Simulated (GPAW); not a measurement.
## Cost against accuracy in the optics of BN

How far do the settings move the optical read-outs of BN? The cell comes from an older database entry, whose edges can differ from later determinations, mostly by under a per cent.

Program: GPAW 26.7.0. Level of theory: DFT, LDA, plane-wave PAW (GPAW data sets), scalar-relativistic, RPA, optical limit. Results are calculated unless marked as measured.

The database entry behind the starting cell differs from later determinations by our own check (about 0.3 % short, minor phase), so it need not match the best structure at ambient conditions.

## (1) The starting structure

Symmetry: P6_3/mmc, No. 194, hexagonal system. Conventional cell: a = 2.498 Å, b = 2.498 Å, c = 6.636 Å, α = 90.00°, β = 90.00°, γ = 120.00°. N has 3 B at 1.44 Å nearest. Nearest to B lie 3 N at 1.44 Å. Farther neighbours and most contacts between anions are not listed.

## (2) Ground state

The self-consistent density comes first; it also tells whether there is a gap, which decides the occupations and the need for a Drude term.

This step: DFT, LDA, plane-wave PAW (GPAW data sets), scalar-relativistic, ground state (GPAW 26.7.0).

File gs.py:

```python
from ase import Atoms
from ase.dft.bandgap import bandgap
from gpaw import GPAW, PW, FermiDirac

atoms = Atoms(['N', 'N', 'B', 'B'],
              cell=[[2.498240000029, 0.000000000000, 0.000000000000],
                    [-1.249120000014, 2.163539304775, 0.000000000000],
                    [0.000000000000, 0.000000000000, 6.635700000000]],
              scaled_positions=[[0.666666666667, 0.333333333333, 0.250000000000],
                                [0.333333333333, 0.666666666667, 0.750000000000],
                                [0.666666666667, 0.333333333333, 0.750000000000],
                                [0.333333333333, 0.666666666667, 0.250000000000]],
              pbc=[True, True, True])
atoms.calc = GPAW(mode=PW(400), xc='LDA', kpts={'size': (12, 12, 4), 'gamma': True},
                  occupations=FermiDirac(0.05), maxiter=150, txt='gs.txt')
print('energy (eV)', atoms.get_potential_energy())
print('Fermi level (eV)', atoms.calc.get_fermi_level())
print('valence electrons', atoms.calc.get_number_of_electrons())
print('gap (eV)', bandgap(atoms.calc, output=None)[0])
print('direct gap (eV)', bandgap(atoms.calc, direct=True, output=None)[0])
atoms.calc.write('gs.gpw')
```

Started as:

```
$ OMP_NUM_THREADS=1 python gs.py
```

Numbers of over 12 decimals in the logs are rounded to 6 here.

What it wrote:

```text
__  _  _
 | _ |_)|_||  |
 |__||  | ||/\| - 26.7.0

Versions:
  Python: 3.12.14
  ASE:    3.29.0
  Numpy:  2.5.5
  Scipy:  1.18.1
  Libxc:  7.0.0

Input parameters:
  mode=PW(ecut=400.0),
  kpts=MonkhorstPack(size=(12, 12, 4), gamma=True),
  maxiter=150,
  occupations=Occupations(name='fermi-dirac', width=0.05, fixmagmom=False),
  xc=XC(name='LDA')

Diagonalizing LCAO Hamiltonian
Converting LCAO to pw mode

        N B

[...]
|         12 |        16.001 |     0.000 |
|         13 |        17.027 |     0.000 |

Gap: 3.960 eV
Transition (v -> c):
  (s=0, k=49, n=7, [0.42, 0.33, 0.00]) -> (s=0, k=66, n=8, [0.50, 0.50, 0.00])
Direct/indirect transitions are different
Direct gap: 4.416 eV
Transition at: (s=0, k=52, n=7, [0.42, 0.42, 0.00])

--- standard output ---
energy (eV) -34.456621
Fermi level (eV) 4.970157
valence electrons 16.0
gap (eV) 3.960038
direct gap (eV) 4.416080
[key lines of the parts left out:]
Converged in 8 steps
Free energy:     -34.456621
dipole moment: (0.000001, 0.000002, 0.000007)  # |e|*Ang
```

The job ended after 8.5 s (1 thread of Arm Neoverse V2, shared host; peak memory 0.14 GiB).

This step gave:

```
energy                 : -34.46 eV
Fermi energy           : 4.970 eV
gap on the k-mesh      : 3.960 eV
direct gap on the mesh : 4.416 eV
electrons              : 16
```

There is a gap, 3.96 eV on this mesh (points off the mesh can give less), so no carriers' term is needed.

## (3) Bands for the response

The response needs many more empty bands than the density does.

This step: DFT, LDA, plane-wave PAW (GPAW data sets), scalar-relativistic, bands at fixed density (GPAW 26.7.0).

File nscf.py:

```python
from ase.dft.bandgap import bandgap
from gpaw import GPAW, FermiDirac

calc = GPAW('gs.gpw').fixed_density(kpts={'size': (18, 18, 6), 'gamma': True}, nbands=34, convergence={'bands': 28},
                                    occupations=FermiDirac(0.001), txt='nscf.txt')
print('gap (eV)', bandgap(calc, output=None)[0])
print('direct gap (eV)', bandgap(calc, direct=True, output=None)[0])
print('top band over the Fermi level (eV)', min(calc.get_eigenvalues(kpt=k)[27] for k in range(len(calc.get_ibz_k_points()))) - calc.get_fermi_level())
calc.write('full.gpw', mode='all')
```

Started as:

```
$ OMP_NUM_THREADS=1 python nscf.py
```

What it wrote:

```text
Diagonalizing LCAO Hamiltonian
Converting LCAO to pw mode
convergence criteria:
- Maximum integral of absolute [eigenst]ate change: 4e-08 eV^2 / valence electron
maximum number of iterations: 150

SCF iterations
|iter     |      energy | eigst |  dens |
|iter:   1||             | +2.89 |       |
|iter:   2||             | +1.33 |       |
|iter:   3||             | -0.29 |       |
[...]
|iter:   7||             | -5.98 |       |
|iter:   8||             | -7.02 |       |
|iter:   9||             | -7.79c|       |
SCF steps: 9
  __  _  _
 | _ |_)|_||  |
 |__||  | ||/\| - 26.7.0

Versions:
  Python: 3.12.14
  ASE:    3.29.0
  Numpy:  2.5.5
  Scipy:  1.18.1
  Libxc:  7.0.0

Input parameters:
  mode=PW(ecut=400.0),
  convergence={'bands': 28},
  gpts=array([12, 12, 32]),
  kpts=MonkhorstPack(size=(18, 18, 6), gamma=True),
  maxiter=150,
  nbands=34,
  occupations=Occupations(name='fermi-dirac', width=0.001, fixmagmom=False),
  parallel={},
  xc=XC(name='LDA')

--- standard output ---
gap (eV) 3.930788
direct gap (eV) 4.406575
top band over the Fermi level (eV) 28.760946
```

Wall time 57 s (1 thread); peak memory 0.23 GiB.

Numbers from this step:

```
gap on the k-mesh      : 3.931 eV
direct gap on the mesh : 4.407 eV
```

## (4) Dielectric function, RPA

Transitions between filled and empty bands, summed over the zone, give the optical response, so mesh, band count and broadening shape it.

The induced potential is part of this response.

This step: DFT, LDA, plane-wave PAW (GPAW data sets), scalar-relativistic, RPA, optical limit (GPAW 26.7.0).

File df.py:

```python
from gpaw.response.df import DielectricFunction

df = DielectricFunction('full.gpw', frequencies={'type': 'nonlinear', 'domega0': 0.03, 'omega2': 8},
                        ecut=50,
                        eta=0.1,
                        nbands=28,
                        txt='df.txt')
for direction in ['x', 'z']:
    df.get_dielectric_function(xc='RPA', direction=direction, filename=f'df_{direction}.csv')
```

Started as:

```
$ OMP_NUM_THREADS=1 python df.py
```

What it wrote:

```text
Using integrator: PointIntegrator
NonLinearFrequencyDescriptor(from 0.000 to 52.232 eV, 471 points)
Nonperiodic BCs:  [False False False]
Using integrator: PointIntegrator
NonLinearFrequencyDescriptor(from 0.000 to 52.232 eV, 471 points)
Nonperiodic BCs:  [False False False]

Calculating chi0 body with:
    Ground state adapter containing:
    Number of spins: 1
    Number of kpoints: 1944
    Number of irreducible kpoints: 202
    Number of completely occupied states: 8
    Number of partially occupied states: 8

    Linear response parametrization:
    q_c: [0.0, 0.0, 0.0]
[...]
Calculating chi0 optical extensions with:
    Ground state adapter containing:
    Number of spins: 1
    Number of kpoints: 1944
    Number of irreducible kpoints: 202
    Number of completely occupied states: 8
    Number of partially occupied states: 8

    Linear response parametrization:
    Number of frequency points: 471
    Planewave cutoff: 50.0
    Number of bands: 28
    Number of planewaves: 37
    Broadening (eta): 0.1
Integrating chi0 head and wings.

Symmetries of q_c:
    Direct symmetries (Uq -> q): 12
    Indirect symmetries (TUq -> q): 0
In total 12 allowed symmetries.

202 groups of equivalent kpoints. 89.609053% reduction.

Integral kind: spectral function wings
```

Elapsed: 8.6 s, on 1 thread; peak memory 0.23 GiB.

Read-outs, printed or worked out from the files:

```
electronic dielectric constant ε∞, mean over x, y and z (by symmetry where fewer were run) : 4.165
main peak of Im epsilon, first axis                                                        : 5.460 eV
```

The Im ε has structure finer than the step of the table below, so its rows give means over 1 eV, whole bins alone (the curve runs from 0 to 25.0 eV). Peaks (eV: height): E ∥ x 5.5: 13.5, 14.0: 8.23; E ∥ z 5.0: 1.38, 9.8: 7.68, 11.0: 3.82, 15.0: 3.08.

Values under the direct gap are tails of Lorentzian lines. Im ε against photon energy; means over each step:

| photon energy (eV) | E ∥ x | E ∥ z |
| --- | --- | --- |
| 1 | 0.0181 | 0.00436 |
| 2 | 0.0453 | 0.0105 |
| 3 | 0.111 | 0.0244 |
| 4 | 0.871 | 0.238 |
| 5 | 7.30 | 1.20 |
| 6 | 7.89 | 0.752 |
| 7 | 2.75 | 0.465 |
| 8 | 1.45 | 0.414 |
| 9 | 0.928 | 1.95 |
| 10 | 0.705 | 4.62 |
| 11 | 0.864 | 2.76 |
| 12 | 0.902 | 1.48 |
| 13 | 4.90 | 1.15 |
| 14 | 7.27 | 1.38 |
| 15 | 4.68 | 2.34 |
| 16 | 3.32 | 1.27 |
| 17 | 2.85 | 0.656 |
| 18 | 2.08 | 1.01 |
| 19 | 1.74 | 1.07 |
| 20 | 1.37 | 0.986 |
| 21 | 1.21 | 0.769 |
| 22 | 0.890 | 0.477 |
| 23 | 0.794 | 0.584 |
| 24 | 0.580 | 0.533 |

## (5) Scissors of 0.5 eV

A scissors shift moves all empty bands up rigidly, as a cheap stand-in for the quasiparticle correction.

Changes to df.py since step 4:

```diff
@@ -6,4 +6,5 @@
                         nbands=28,
+                        eshift=0.5,
                         txt='df.txt')
-for direction in ['x', 'z']:
+for direction in ['x']:
     df.get_dielectric_function(xc='RPA', direction=direction, filename=f'df_{direction}.csv')
```

Started as:

```
$ OMP_NUM_THREADS=1 python df.py
```

What it wrote:

```text
Using integrator: PointIntegrator
NonLinearFrequencyDescriptor(from 0.000 to 52.232 eV, 471 points)
Nonperiodic BCs:  [False False False]
Using integrator: PointIntegrator
NonLinearFrequencyDescriptor(from 0.000 to 52.232 eV, 471 points)
Nonperiodic BCs:  [False False False]

Calculating chi0 body with:
    Ground state adapter containing:
    Number of spins: 1
    Number of kpoints: 1944
    Number of irreducible kpoints: 202
    Number of completely occupied states: 8
    Number of partially occupied states: 8

    Linear response parametrization:
    q_c: [0.0, 0.0, 0.0]
[...]
Calculating chi0 optical extensions with:
    Ground state adapter containing:
    Number of spins: 1
    Number of kpoints: 1944
    Number of irreducible kpoints: 202
    Number of completely occupied states: 8
    Number of partially occupied states: 8

    Linear response parametrization:
    Number of frequency points: 471
    Planewave cutoff: 50.0
    Number of bands: 28
    Number of planewaves: 37
    Broadening (eta): 0.1
Integrating chi0 head and wings.

Symmetries of q_c:
    Direct symmetries (Uq -> q): 12
    Indirect symmetries (TUq -> q): 0
In total 12 allowed symmetries.

202 groups of equivalent kpoints. 89.609053% reduction.

Integral kind: spectral function wings
```

The job ended after 8.3 s (1 thread; peak memory 0.23 GiB).

Read-outs, printed or worked out from the files:

| Item | Value |
| --- | --- |
| electronic dielectric constant ε∞ along x | 4.660 |
| main peak of Im epsilon, first axis | 5.960 eV |

The Im ε has structure finer than the step of the table below, so its rows give means over 1 eV, whole bins alone (the curve runs from 0 to 25.0 eV). Peaks (eV: height): base run 5.5: 13.5, 14.0: 8.23; scissors of 0.5 eV 6.0: 13.5, 14.4: 8.13.

The runs together. Im ε against photon energy; means over each step:

| photon energy (eV) | base run | scissors of 0.5 eV |
| --- | --- | --- |
| 1 | 0.0181 | 0.0139 |
| 2 | 0.0453 | 0.0332 |
| 3 | 0.111 | 0.0715 |
| 4 | 0.871 | 0.210 |
| 5 | 7.30 | 3.57 |
| 6 | 7.89 | 9.34 |
| 7 | 2.75 | 4.73 |
| 8 | 1.45 | 1.98 |
| 9 | 0.928 | 1.06 |
| 10 | 0.705 | 0.748 |
| 11 | 0.864 | 0.770 |
| 12 | 0.902 | 0.832 |
| 13 | 4.90 | 2.11 |
| 14 | 7.27 | 6.95 |
| 15 | 4.68 | 5.98 |
| 16 | 3.32 | 4.19 |
| 17 | 2.85 | 2.87 |
| 18 | 2.08 | 2.60 |
| 19 | 1.74 | 1.76 |
| 20 | 1.37 | 1.61 |
| 21 | 1.21 | 1.31 |
| 22 | 0.890 | 1.05 |
| 23 | 0.794 | 0.785 |
| 24 | 0.580 | 0.726 |

ε∞ along x goes from 4.90 to 4.66 and the main peak goes from 5.46 to 5.96 eV, at about the same cost with the bands' step included (this step alone took 8.3 s, against 8.6 s). The two runs hold different numbers of directions, so their times don't compare closely.

## (6) ALDA kernel

ALDA on top of RPA lets exchange and correlation respond too.

This step: DFT, LDA, plane-wave PAW (GPAW data sets), scalar-relativistic, linear-response TDDFT with the ALDA kernel, optical limit (GPAW 26.7.0).

File df.py:

```python
from gpaw.response.df import DielectricFunction

df = DielectricFunction('full.gpw', frequencies={'type': 'nonlinear', 'domega0': 0.03, 'omega2': 8},
                        ecut=50,
                        eta=0.1,
                        nbands=28,
                        txt='df.txt')
for direction in ['x']:
    df.get_dielectric_function(xc='ALDA', direction=direction, filename=f'df_{direction}.csv')
```

Started as:

```
$ OMP_NUM_THREADS=1 python df.py
```

What it wrote:

```text
Using integrator: PointIntegrator
NonLinearFrequencyDescriptor(from 0.000 to 52.232 eV, 471 points)
Nonperiodic BCs:  [False False False]
Using integrator: PointIntegrator
NonLinearFrequencyDescriptor(from 0.000 to 52.232 eV, 471 points)
Nonperiodic BCs:  [False False False]

Calculating chi0 body with:
    Ground state adapter containing:
    Number of spins: 1
    Number of kpoints: 1944
    Number of irreducible kpoints: 202
    Number of completely occupied states: 8
    Number of partially occupied states: 8

    Linear response parametrization:
    q_c: [0.0, 0.0, 0.0]
[...]
Calculating chi0 optical extensions with:
    Ground state adapter containing:
    Number of spins: 1
    Number of kpoints: 1944
    Number of irreducible kpoints: 202
    Number of completely occupied states: 8
    Number of partially occupied states: 8

    Linear response parametrization:
    Number of frequency points: 471
    Planewave cutoff: 50.0
    Number of bands: 28
    Number of planewaves: 37
    Broadening (eta): 0.1
Integrating chi0 head and wings.

Symmetries of q_c:
    Direct symmetries (Uq -> q): 12
    Indirect symmetries (TUq -> q): 0
In total 12 allowed symmetries.

202 groups of equivalent kpoints. 89.609053% reduction.

Integral kind: spectral function wings
```

Elapsed: 9.3 s, on 1 thread; peak memory 0.3 GiB.

Numbers from this step:

```
electronic dielectric constant ε∞ along x : 4.993
main peak of Im epsilon, first axis       : 5.444 eV
```

The Im ε has structure finer than the step of the table below, so its rows give means over 1 eV, whole bins alone (the curve runs from 0 to 25.0 eV). Peaks (eV: height): base run 5.5: 13.5, 14.0: 8.23; ALDA kernel 5.5: 14.1, 14.0: 8.46.

The runs together. Table of Im ε by photon energy; means over each step:

```csv
photon energy (eV),base run,ALDA kernel
1,0.0181,0.0188
2,0.0453,0.0472
3,0.111,0.116
4,0.871,0.938
5,7.30,7.80
6,7.89,7.92
7,2.75,2.74
8,1.45,1.45
9,0.928,0.934
10,0.705,0.714
11,0.864,0.884
12,0.902,0.942
13,4.90,5.21
14,7.27,7.42
15,4.68,4.73
16,3.32,3.32
17,2.85,2.84
18,2.08,2.07
19,1.74,1.71
20,1.37,1.32
21,1.21,1.16
22,0.890,0.851
23,0.794,0.766
24,0.580,0.553
```

ε∞ along x goes from 4.90 to 4.99 and the main peak goes from 5.46 to 5.44 eV, at about the same cost with the bands' step included (this step alone took 9.3 s, against 8.6 s). The two runs hold different numbers of directions, so their times don't compare closely.

## (7) Fewer bands

Transitions reach only as high as the empty bands summed, and the bands left out also lower the static response.

This step: DFT, LDA, plane-wave PAW (GPAW data sets), scalar-relativistic, RPA, optical limit (GPAW 26.7.0).

File df.py:

```python
from gpaw.response.df import DielectricFunction

df = DielectricFunction('full.gpw', frequencies={'type': 'nonlinear', 'domega0': 0.03, 'omega2': 8},
                        ecut=50,
                        eta=0.1,
                        nbands=14,
                        txt='df.txt')
for direction in ['x']:
    df.get_dielectric_function(xc='RPA', direction=direction, filename=f'df_{direction}.csv')
```

Started as:

```
$ OMP_NUM_THREADS=1 python df.py
```

What it wrote:

```text
Using integrator: PointIntegrator
NonLinearFrequencyDescriptor(from 0.000 to 32.976 eV, 407 points)
Nonperiodic BCs:  [False False False]
Using integrator: PointIntegrator
NonLinearFrequencyDescriptor(from 0.000 to 32.976 eV, 407 points)
Nonperiodic BCs:  [False False False]

Calculating chi0 body with:
    Ground state adapter containing:
    Number of spins: 1
    Number of kpoints: 1944
    Number of irreducible kpoints: 202
    Number of completely occupied states: 8
    Number of partially occupied states: 8

    Linear response parametrization:
    q_c: [0.0, 0.0, 0.0]
[...]
Calculating chi0 optical extensions with:
    Ground state adapter containing:
    Number of spins: 1
    Number of kpoints: 1944
    Number of irreducible kpoints: 202
    Number of completely occupied states: 8
    Number of partially occupied states: 8

    Linear response parametrization:
    Number of frequency points: 407
    Planewave cutoff: 50.0
    Number of bands: 14
    Number of planewaves: 37
    Broadening (eta): 0.1
Integrating chi0 head and wings.

Symmetries of q_c:
    Direct symmetries (Uq -> q): 12
    Indirect symmetries (TUq -> q): 0
In total 12 allowed symmetries.

202 groups of equivalent kpoints. 89.609053% reduction.

Integral kind: spectral function wings
```

The job ended after 4.9 s (1 thread; peak memory 0.22 GiB).

This step gave:

```
electronic dielectric constant ε∞ along x                 : 4.601
main peak of Im epsilon, first axis                       : 5.464 eV
centre of weight of the strongest loss peak in the window : 8.134 eV
```

The runs together. Im ε against photon energy; read off at these points:

```
photon energy (eV)  base run  fewer bands
              0.00         0            0
              0.50   0.00844      0.00843
              1.00    0.0177       0.0177
              1.50    0.0290       0.0290
              2.00    0.0441       0.0440
              2.50    0.0664       0.0664
              3.00     0.104        0.104
              3.50     0.182        0.182
              4.00     0.432        0.431
              4.50      3.90         3.87
              5.00      7.01         7.01
              5.50      13.2         13.3
              6.00      7.70         7.87
              6.50      3.88         4.00
              7.00      2.92         3.01
              7.50      2.09         2.16
              8.00      1.33         1.37
              8.50      1.05         1.08
              9.00     0.933        0.953
              9.50     0.604        0.616
             10.00     0.768        0.768
             10.50     0.862        0.876
             11.00     0.884        0.891
             11.50     0.743        0.749
             12.00     0.765            -
             12.50      1.63            -
             13.00      4.82            -
             13.34      7.66            -
             13.50      7.24            -
             14.00      8.03            -
             14.50      5.94            -
             15.00      4.60            -
             15.50      4.55            -
             16.00      2.83            -
             16.50      2.89            -
             17.00      3.05            -
             17.50      2.17            -
             18.00      2.38            -
             18.50      1.44            -
             19.00      1.97            -
             19.50      1.63            -
             20.00      1.33            -
             20.50      1.29            -
             21.00      1.23            -
             21.50      1.03            -
             22.00     0.828            -
             22.50     0.727            -
             23.00     0.773            -
             23.50     0.765            -
             24.00     0.586            -
             24.50     0.501            -
```

ε∞ along x goes from 4.90 to 4.60 and the main peak stays at 5.46 eV, at about the same cost with the bands' step included (this step alone took 4.9 s, against 8.6 s). The two runs hold different numbers of directions, so their times don't compare closely.

## (8) The ladder

Times include the step that made the bands; memory is that of the last step alone.

Times are for 1 thread of Arm Neoverse V2, shared host. The series side by side:

| no. | run | electronic dielectric constant ε∞ along x | main peak of Im epsilon, first axis (eV) | time | memory (GiB) |
| --- | --- | --- | --- | --- | --- |
| 1 | dielectric function, RPA | 4.897 | 5.460 | 66 s | 0.23 |
| 2 | scissors of 0.5 eV | 4.660 | 5.960 | 66 s | 0.23 |
| 3 | ALDA kernel | 4.993 | 5.444 | 67 s | 0.3 |
| 4 | fewer bands | 4.601 | 5.464 | 62 s | 0.22 |

## (9) Outcome

| Property | Result |
| --- | --- |
| electronic dielectric constant ε∞, mean over x, y and z (by symmetry where fewer were run) (RPA) | 4.17 |
| main peak of Im epsilon, first axis | 5.46 eV |

**Reading.** ε∞ moves most in “fewer bands, E ∥ x” (-6 %), “scissors of 0.5 eV, E ∥ x” (-5 %) and “ALDA kernel, E ∥ x” (+2 %). On the mesh the gap is 3.93 eV and the least direct gap 4.41 eV, so on this mesh the band edges lie at different points. Across the runs of step 8 the electronic dielectric constant ε∞ along x runs from 4.60 (fewer bands) to 4.99 (ALDA kernel). In the base spectrum excitons and phonon-assisted transitions are missing; LDA gaps are as a rule too small, which pulls the onset down and ε∞ up. The sum runs over mesh points, so small or evenly spaced maxima can still be ripples of the mesh.

[Machine, clock and banner lines and Python warnings are left out of the logs.]

[Logs are printed without paths, hosts, clocks, repeated set-up lines and the standing remarks that a program may print on its own settings, such as how far it seeks lower states.]

[Hosts, paths, dates, database ids (printed as entryN), source tags and the programs' standing remarks are cut or masked in the printed files.]
